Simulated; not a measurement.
# V_C (site 2) in SiC (P6_3mc), charge +2

How does the lattice of SiC (P6_3mc) respond to V_C (site 2) at charge +2, and which states lie at the filling edge? The model is a cell of 108 host atoms with 1 C taken out.

Main program and level: unnamed code; plane-wave PAW DFT, r2SCAN and HSE06; relaxation and single points of a defect supercell at fixed charge in a uniform background.

## Step 1: Set-up

The cell holds 107 atoms: 54 Si and 53 C. Its edges and angles: a = 9.236 Å, b = 9.236 Å, c = 15.108 Å, α = 90.0°, β = 90.0°, γ = 120.0°. It derives from SiC (space group P6_3mc). Nearest the centre at fractional (0.667, 0.667, 0.374): Si62 at 1.88 Å, Si98 at 1.88 Å, Si50 at 1.88 Å, Si101 at 1.89 Å, C70 at 3.08 Å, C105 at 3.08 Å, C58 at 3.08 Å, C80 at 3.08 Å. The cell carries charge +2.

Known beforehand: the electronic dielectric constant, (7.09, 7.09, 7.35), and the static one, (10.43, 10.43, 10.95), computed on the host (DFPT, PBEsol, on the r2SCAN cell), and a cell off the functional's own equilibrium shifts the ionic part.

The cell's shortest repeat is 9.2 Å.

## Step 2: Relaxation, r2SCAN

Each atom starts 0.05 Å or so off its site in a random direction: a symmetric start keeps its symmetry, and would miss off-centre moves and Jahn–Teller distortions. Forces are taken at one point at (¼, ¼, ¼). The cell holds 2 electrons fewer than the neutral one, with a uniform background that keeps it neutral on the whole.

Input file qp2.relax/input.yaml:

```yaml
crystal:
  lattice:
    - [3.07866498, 0.0, 0.0]
    - [-1.53933249, 2.66620208, 0.0]
    - [0.0, 0.0, 15.1078644]
  atoms:
    - { symbol: Si, position: [0.333333, 0.666667, 0.832985] }
    - { symbol: Si, position: [0.666667, 0.333333, 0.332985] }
    - { symbol: Si, position: [0.666667, 0.333333, 0.666501] }
    - { symbol: Si, position: [0.333333, 0.666667, 0.166501] }
    - { symbol: Si, position: [0.0, 0.0, 0.499722] }
    - { symbol: Si, position: [0.0, 0.0, 0.999722] }
    - { symbol: C, position: [0.0, 0.0, 0.874367] }
    - { symbol: C, position: [0.0, 0.0, 0.374367] }
    - { symbol: C, position: [0.333333, 0.666667, 0.707997] }
    - { symbol: C, position: [0.666667, 0.333333, 0.207997] }
    - { symbol: C, position: [0.666667, 0.333333, 0.541528] }
    - { symbol: C, position: [0.333333, 0.666667, 0.041528] }
  supercell: [3, 3, 1]
  defects: [{ vacancy: 103 }]
total_charge: 2
basis:
  ecutwfc: 500
  xc_grid: 2
hamiltonian:
  xc: r2scan
  pseudopotentials: { kind: paw, paw: { folder: soft_1 } }
kpoints:
  mp_grid: { grid: [1, 1, 1], shift: [0.25, 0.25, 0.25] }
scf:
  occupations: { method: fixed }
  max_iter: 60
output:
  forces: true
  charged_corrections:
    epsilon: [7.09, 7.09, 7.35]
    static_epsilon: [10.43, 10.43, 10.95]
    defect_position: [0.666667, 0.666667, 0.374367]
relax:
  f_tol: 0.02
  max_steps: 60
  random_displacement: { amplitude: 0.05, seed: 7417 }
checkpoint:
  write: "../qp2.relax.run"
  compress: false
  write_wavefunctions: true
  write_every: 100000
```

The run is started by

```sh
dft run input.yaml --threads 4 --pin off --max-ram 14131MiB --backend cpu --events-out ev --progress --plain --runs-dir out
```

Numbers of over 12 decimals in the logs are rounded to 6 here.

The program printed:

```text
[... repeated set-up lines and file paths are left out, and long positions are rounded to six places ...]
Engine: dft, aarch64-unknown-linux-gnu
Pseudopotentials: kind: paw
Pseudopotential: Si, paw, valence charge 4, recommended cutoff 500 eV (meta_gga), soft_1/Si.paw
Pseudopotential: C, paw, valence charge 4, recommended cutoff 500 eV (meta_gga), soft_1/C.paw
Functional definition: r2SCAN
  parameter k0 = 0.174
  parameter k1 = 0.065
  parameter a1 = 4.9479
  exchange = r2scan_x(k0 = k0, k1 = k1, a1 = a1)
  correlation = r2scan_c
Crystal: 107 atoms, lattice volume = 1116.095 Å³
Basis set: ecut = 500 eV, 28399 PW (Γ), exchange–correlation on 144×144×240 points (8 copies of the dense FFT grid, shifted against one another)
Bands: 320, of which v1, the nominal top of the filled ones, is band 213 counted from 1 (212 counted from 0)
Symmetry: 1 space group operations
k-points: 1
Non-local potential: Si, projectors of the file, l = 0: 2, l = 1: 2, l = 2: 1
Non-local potential: C, projectors of the file, l = 0: 2, l = 1: 2, l = 2: 1
PAW form: soft (Blöchl's): semilocal exchange-correlation on the pseudo side does not see the compensation charge
PAW frozen core: Si, regenerated for the run's functional (the file was generated under x = pbe(κ = 0.804, μ = 0.219515), c = pbe(β = 0.066725))
PAW frozen core: C, regenerated for the run's functional (the file was generated under x = pbe(κ = 0.804, μ = 0.219515), c = pbe(β = 0.066725))
PAW one-centre angular grid: Si, 302 points (default); XC on 160 Gauss nodes
PAW one-centre angular grid: C, 302 points (default); XC on 219 of its mesh's 2255 points in the sphere
Initial density: superposition of atomic densities (chi_scale 0.1, normalization cell, long waves kept (reshape's long-wave potential 0.14 eV rms))
Initial wavefunctions: pseudopotential atomic-orbital guess
Functional: x = r2scan, c = r2scan; τ floored in thin density (d = 2e-4 eV/Å³)
SCF iter   1: F=—  HF=-47959.264853 eV  |F-HF|=—  |Δ(HF+E_count)|=         —  Δρ=1.34e-1  dr2=2.56e2  dr2_τ=2.75e1  ethr=3.10e-3  ⟨swp⟩=5.0  Hψ=1101  notcnv=0  defer=104
preconditioner: auto → Resta (q_TF=auto, 2.324 Å⁻¹)  ε∞=3.9  [insulator: Δε(μ)=3.205 eV  Ē_g=13.583 eV  n_scr=244 (ndim 8)  ℏωp=22.9 eV  f_vac=0.000  ε∞_Penn≈3.9]
SCF iter   2: F=—  HF=-47894.788075 eV  |F-HF|=—  |Δ(HF+E_count)|=    6.45e1  Δρ=4.87e-2  dr2=2.50e1  dr2_τ=2.97e0  ethr=3.10e-3  ⟨swp⟩=4.0  Hψ=670  notcnv=0  defer=104
SCF iter   3: F=—  HF=-47896.375146 eV  |F-HF|=—  |Δ(HF+E_count)|=    1.59e0  Δρ=1.87e-2  dr2=2.60e0  dr2_τ=8.35e-2  ethr=3.10e-3  ⟨swp⟩=3.0  Hψ=500  notcnv=0  defer=104
SCF iter   4: F=—  HF=-47896.909830 eV  |F-HF|=—  |Δ(HF+E_count)|=   5.35e-1  Δρ=1.78e-3  dr2=5.17e-2  dr2_τ=2.88e-3  ethr=6.09e-4  ⟨swp⟩=3.0  Hψ=437  notcnv=0  defer=104
SCF iter   5: F=—  HF=-47896.909403 eV  |F-HF|=—  |Δ(HF+E_count)|=   4.28e-4  Δρ=5.33e-4  dr2=6.08e-3  dr2_τ=2.11e-4  ethr=1.21e-5  ⟨swp⟩=3.0  Hψ=385  notcnv=0  defer=105
SCF iter   6: F=—  HF=-47896.909345 eV  |F-HF|=—  |Δ(HF+E_count)|=   5.70e-5  Δρ=1.53e-4  dr2=2.60e-4  dr2_τ=1.73e-5  ethr=1.43e-6  ⟨swp⟩=3.0  Hψ=482  notcnv=0  defer=105
SCF iter   7: F=—  HF=-47896.909428 eV  |F-HF|=—  |Δ(HF+E_count)|=   8.28e-5  Δρ=4.73e-5  dr2=4.17e-5  dr2_τ=2.33e-6  ethr=6.10e-8  ⟨swp⟩=2.0  Hψ=430  notcnv=0  defer=105
SCF iter   8: F=-47896.909427 eV  HF=-47896.909428 eV  |F-HF|=2.82e-7  |Δ(HF+E_count)|=   4.54e-7  Δρ=1.00e-5  dr2=1.25e-6  dr2_τ=1.24e-7  ethr=2.35e-9  ⟨swp⟩=4.0  Hψ=910  notcnv=0
SCF 1 converged in 8 iterations: F = -47896.909427 eV  dr2 = 1.25e-6
  greatest PAW one-centre occupation: 0.669 electrons in one spin orbital (limit 2), on the C atom at site 23 (counted from 0), in its partial waves of l = 0
relax step   1: F+E_penalty+E_count = -47896.90942750 eV  Δ(F+E_penalty+E_count) = +0.000e0 eV  max|allowed force component| = 2.580e0 eV/Å  Δτ_max = 0.0000 Å  (8 SCF iters, dr2 threshold 1.00e-5 eV, accepted)
[... the SCF cycles and remarks between the steps are left out from here to the last step ...]
relax step   2: F+E_penalty+E_count = -47900.10068855 eV  Δ(F+E_penalty+E_count) = -3.191e0 eV  max|allowed force component| = 1.310e0 eV/Å  Δτ_max = 0.1668 Å  (6 SCF iters, dr2 threshold 1.00e-4 eV, accepted)
relax step   3: F+E_penalty+E_count = -47901.05763068 eV  Δ(F+E_penalty+E_count) = -9.569e-1 eV  max|allowed force component| = 1.808e-1 eV/Å  Δτ_max = 0.0653 Å  (6 SCF iters, dr2 threshold 1.00e-4 eV, accepted)
relax step   4: F+E_penalty+E_count = -47901.05384776 eV  Δ(F+E_penalty+E_count) = +3.783e-3 eV  max|allowed force component| = 1.964e-1 eV/Å  Δτ_max = 0.0223 Å  (5 SCF iters, dr2 threshold 2.04e-6 eV, rejected (line search))
relax step   5: F+E_penalty+E_count = -47901.06421306 eV  Δ(F+E_penalty+E_count) = -6.582e-3 eV  max|allowed force component| = 8.510e-2 eV/Å  Δτ_max = 0.0109 Å  (6 SCF iters, accepted)
relax step   6: F+E_penalty+E_count = -47901.06576095 eV  Δ(F+E_penalty+E_count) = -1.548e-3 eV  max|allowed force component| = 2.310e-2 eV/Å  Δτ_max = 0.0106 Å  (5 SCF iters, dr2 threshold 4.53e-7 eV, accepted)
SCF iter   1: F=—  HF=-47901.066397 eV  |F-HF|=—  |Δ(HF+E_count)|=         —  Δρ=9.30e-5  dr2=1.03e-4  dr2_τ=5.88e-5  ethr=3.37e-7  ⟨swp⟩=5.0  Hψ=620  notcnv=0  defer=105
SCF iter   2: F=—  HF=-47901.066407 eV  |F-HF|=—  |Δ(HF+E_count)|=   1.01e-5  Δρ=5.21e-5  dr2=2.60e-5  dr2_τ=2.07e-7  ethr=2.42e-8  ⟨swp⟩=2.0  Hψ=440  notcnv=0  defer=105
SCF iter   3: F=—  HF=-47901.065964 eV  |F-HF|=—  |Δ(HF+E_count)|=   4.43e-4  Δρ=8.65e-6  dr2=5.43e-7  dr2_τ=5.01e-8  ethr=6.10e-9  ⟨swp⟩=2.0  Hψ=430  notcnv=0  defer=99
SCF iter   4: F=-47901.065965 eV  HF=-47901.065965 eV  |F-HF|=1.79e-8  |Δ(HF+E_count)|=   3.26e-7  Δρ=2.29e-6  dr2=4.50e-8  dr2_τ=2.61e-9  ethr=2.35e-11  ⟨swp⟩=5.0  Hψ=1084  notcnv=0
SCF 7 converged in 4 iterations: F = -47901.065965 eV  dr2 = 4.50e-8
relax step   7: F+E_penalty+E_count = -47901.06596474 eV  Δ(F+E_penalty+E_count) = -2.038e-4 eV  max|allowed force component| = 1.415e-2 eV/Å  Δτ_max = 0.0038 Å  (4 SCF iters, accepted)
NSCF: frozen V_eff on 1 k-points
the band table was solved once a step of the walk had ended and its energy, with any forces and stress, was formed, with the checks that follow a solve (1685 applications of the Hamiltonian). They found nothing against the state; [...]
iter 1 solved again at ethr=1.06e-11 eV; its pass at ethr=3.10e-3 eV (dr2=4.50e-8 eV) is discarded
SCF iter   1: F=—  HF=-47901.065965 eV  |F-HF|=—  |Δ(HF+E_count)|=         —  Δρ=2.29e-6  dr2=4.51e-8  dr2_τ=2.61e-9  ethr=1.06e-11  ⟨swp⟩=1.0  Hψ=888  notcnv=0
SCF iter   2: F=-47901.065965 eV  HF=-47901.065965 eV  |F-HF|=1.06e-8  |Δ(HF+E_count)|=   1.47e-8  Δρ=1.37e-6  dr2=1.56e-8  dr2_τ=3.11e-10  ethr=1.06e-11  ⟨swp⟩=3.0  Hψ=737  notcnv=0
SCF 8 converged in 2 iterations: F = -47901.065965 eV  dr2 = 1.56e-8
NSCF: frozen V_eff on 1 k-points
the band table was solved once a step of the walk had ended and its energy, with any forces and stress, was formed, with the checks that follow a solve (1045 applications of the Hamiltonian). They found nothing against the state; [...]
SCF converged after 2 iterations
Free energy (F): -47901.065965 eV
Harris-Foulkes:  -47901.065965 eV  (|F-HF|=1.06e-8)
Internal energy: -47901.065965 eV  (E = F + TS)
E sigma→0 (E₀):  -47901.065965 eV
Fermi energy:    9.050032 eV
--- Per-component energies (eV) ---
  E_band       = 1314.558714
  E_kinetic    = 7078.404047
  E_local      = -5276.832494  (includes V_loc(G=0)·N_el)
  E_nonlocal   = 2350.016877
  E_hartree    = 1814.304625
  E_xc         = -5405.557773
  E_vxc        = -6262.120375  (∫ρ·V_xc dr)
  E_paw        = -33370.357118  (= ΣΔE_a)
  E_vpaw       = -494.496624  (= ΣTr[D̂ρ^β])
  E_aug_tail   = 0.000798  (compensation charges beyond the density's cutoff)
  E_vtau       = 290.977045  (kinetic-family band-sum trace: ∫τ·v_τ [+ j·A + Jᵃ·Aᵃ] dr)
  E_ewald      = -15085.604523
  E_core_change = -5.440403  (= ΣΔE_core)
  E_smearing   = -0.000000  (= −TS)
  E_closure    = 0.000000  (closes the sum)
  E_deformation_potential = 35.943400  (in the stress; not in F)
  Σ components = -47901.065965   (vs F -47901.065965, Δ=0.00e0)
--- Forces (eV/Å), atoms counted from 1 ---
  atom   1  Si     0.00070275    -0.00069290    -0.00209406
  atom   2  Si     0.00038141    -0.00201857    -0.00403729
  [... 5 atoms left out ...]
  atom   8  C     -0.00140162    -0.00165701     0.00336176
  [... 41 atoms left out ...]
  atom  50  Si    -0.00132534    -0.00655422    -0.00392600
  [... 7 atoms left out ...]
  atom  58  C     -0.00020737     0.00136380     0.00475672
  [... 3 atoms left out ...]
  atom  62  Si     0.01415893    -0.00812010     0.00783580
  [... 5 atoms left out ...]
  atom  68  C     -0.00346514     0.00211320    -0.00239365
  [... 1 atom left out ...]
  atom  70  C     -0.00292826     0.00282695    -0.00414249
  [... 9 atoms left out ...]
  atom  80  C      0.00057429     0.00369946    -0.00157302
  [... 17 atoms left out ...]
  atom  98  Si     0.00013250     0.00091309    -0.00045537
  [... 2 atoms left out ...]
  atom 101  Si    -0.00290695    -0.00111472    -0.01134567
  [... 3 atoms left out ...]
  atom 105  C     -0.00153917    -0.00233815     0.00176532
  [... 2 atoms left out ...]
  max |Σ_I F_I| component: 7.53e-2 eV/Å
--- Charged-cell corrections in eV (Makov–Payne, q = +2.000 e, ε = [10.430, 10.430, 10.950]) ---
  F (periodic)     = -47901.065965  (uncorrected; the corrections below are reported, never added to it)
  E_corr1          = +0.666091  (monopole, q²α_M/2ε̄L, of the cell on which ε is isotropic)
  F Makov-Payne    = -47900.399874  (F + E_corr1; no measured alignment; for a localised charge, not one spread in a band: unchecked)
  no potential alignment in this run, which stands beside a crystal: run the host's input off dft write-host-input, and read the two finished runs by dft place-levels (neither reads a slab, a wire or a sheet, whose cell leaves a vacuum)
--- Band table (eV) ---
  k-point 0: bands = ["-6.5289", "-6.1809", "-6.0760", "-6.0037", [... 312 left out ...] "17.9896", "18.0092", "18.0335", "18.0618"]
--- Relaxed structure (7 steps of the walk, 6 accepted, 0 SCFs on fresh bases) ---
  F+E_penalty+E_count = -47901.06596474 eV   max|allowed force component| = 1.415e-2 eV/Å
  atoms:
    - { symbol: Si, position: [0.111146, 0.221460, 0.833166] }
    - { symbol: Si, position: [0.221813, 0.110796, 0.332465] }
    [... 5 atoms left out ...]
    - { symbol: C, position: [-0.001717, -0.000319, 0.374567] }
    [... 41 atoms left out ...]
    - { symbol: Si, position: [0.547865, 0.430324, 0.330061] }
    [... 7 atoms left out ...]
    - { symbol: C, position: [0.556240, 0.446829, 0.208454] }
    [... 3 atoms left out ...]
    - { symbol: Si, position: [0.549095, 0.783685, 0.330367] }
    [... 5 atoms left out ...]
    - { symbol: C, position: [0.332683, 0.665022, 0.374991] }
    [... 1 atom left out ...]
    - { symbol: C, position: [0.555986, 0.776686, 0.208254] }
    [... 9 atoms left out ...]
    - { symbol: C, position: [0.667621, 6.103162524731995e-5, 0.375044] }
    [... 17 atoms left out ...]
    - { symbol: Si, position: [0.902287, 0.784760, 0.329923] }
    [... 2 atoms left out ...]
    - { symbol: Si, position: [0.665695, 0.666738, 0.508410] }
    [... 3 atoms left out ...]
    - { symbol: C, position: [0.885862, 0.776371, 0.208332] }
    [... 2 atoms left out ...]
```

Run time: 3.8 min. Hardware: 4 threads of Arm Neoverse V1, shared host; peak memory 2.9 GiB.

Step by step:

```csv
step,energy less that of the first step (eV),largest force component (eV/Å)
1,0.0000,2.5804
2,-3.1913,1.3097
3,-4.1482,0.1808
4,-4.1444,0.1964
5,-4.1548,0.0851
6,-4.1563,0.0231
7,-4.1565,0.0141
```

Relaxation step 4 was tried and not accepted.

The atoms that moved most (Å, from the sites as typed, ahead of the random displacement, the mean shift of all atoms taken out):

```csv
atom,dx,dy,dz,length
Si101,-0.009,0.004,0.132,0.132
Si98,0.092,0.059,-0.046,0.119
Si50,-0.005,-0.110,-0.044,0.118
Si62,-0.086,0.051,-0.039,0.107
Si63,0.000,0.000,0.026,0.026
Si51,-0.001,0.002,0.024,0.024
C58,-0.004,0.022,0.007,0.024
Si99,-0.003,0.000,0.023,0.023
```

The largest force component ends at 0.0141 eV/Å, within the tolerance of 0.02 eV/Å. The energy fell by 4.16 eV, counted from the randomly displaced start.

The atoms nearest to the centre after the run:

```csv
atom,distance (Å)
Si62,1.991
Si98,2.001
Si50,2.005
Si101,2.025
C105,3.060
C32,3.061
C58,3.062
C92,3.064
C70,3.068
C8,3.069
C106,3.070
C59,3.074
C80,3.075
C56,3.076
C68,3.077
C71,3.082
```

[end of part 1 of 2]

[Logs are printed without paths, hosts, clocks, repeated set-up lines and the standing remarks that a program may print on its own settings, such as how far it seeks lower states.]

[Hosts, paths, dates, database ids (printed as entryN), source tags and the programs' standing remarks are cut or masked in the printed files.]

[A defect's name tells the site on which it was built; relaxed atoms can leave that site.]

[For some hosts the program warned that the k-mesh of the response run may be too coarse for force constants and the static dielectric constant; such warnings are not shown here.]
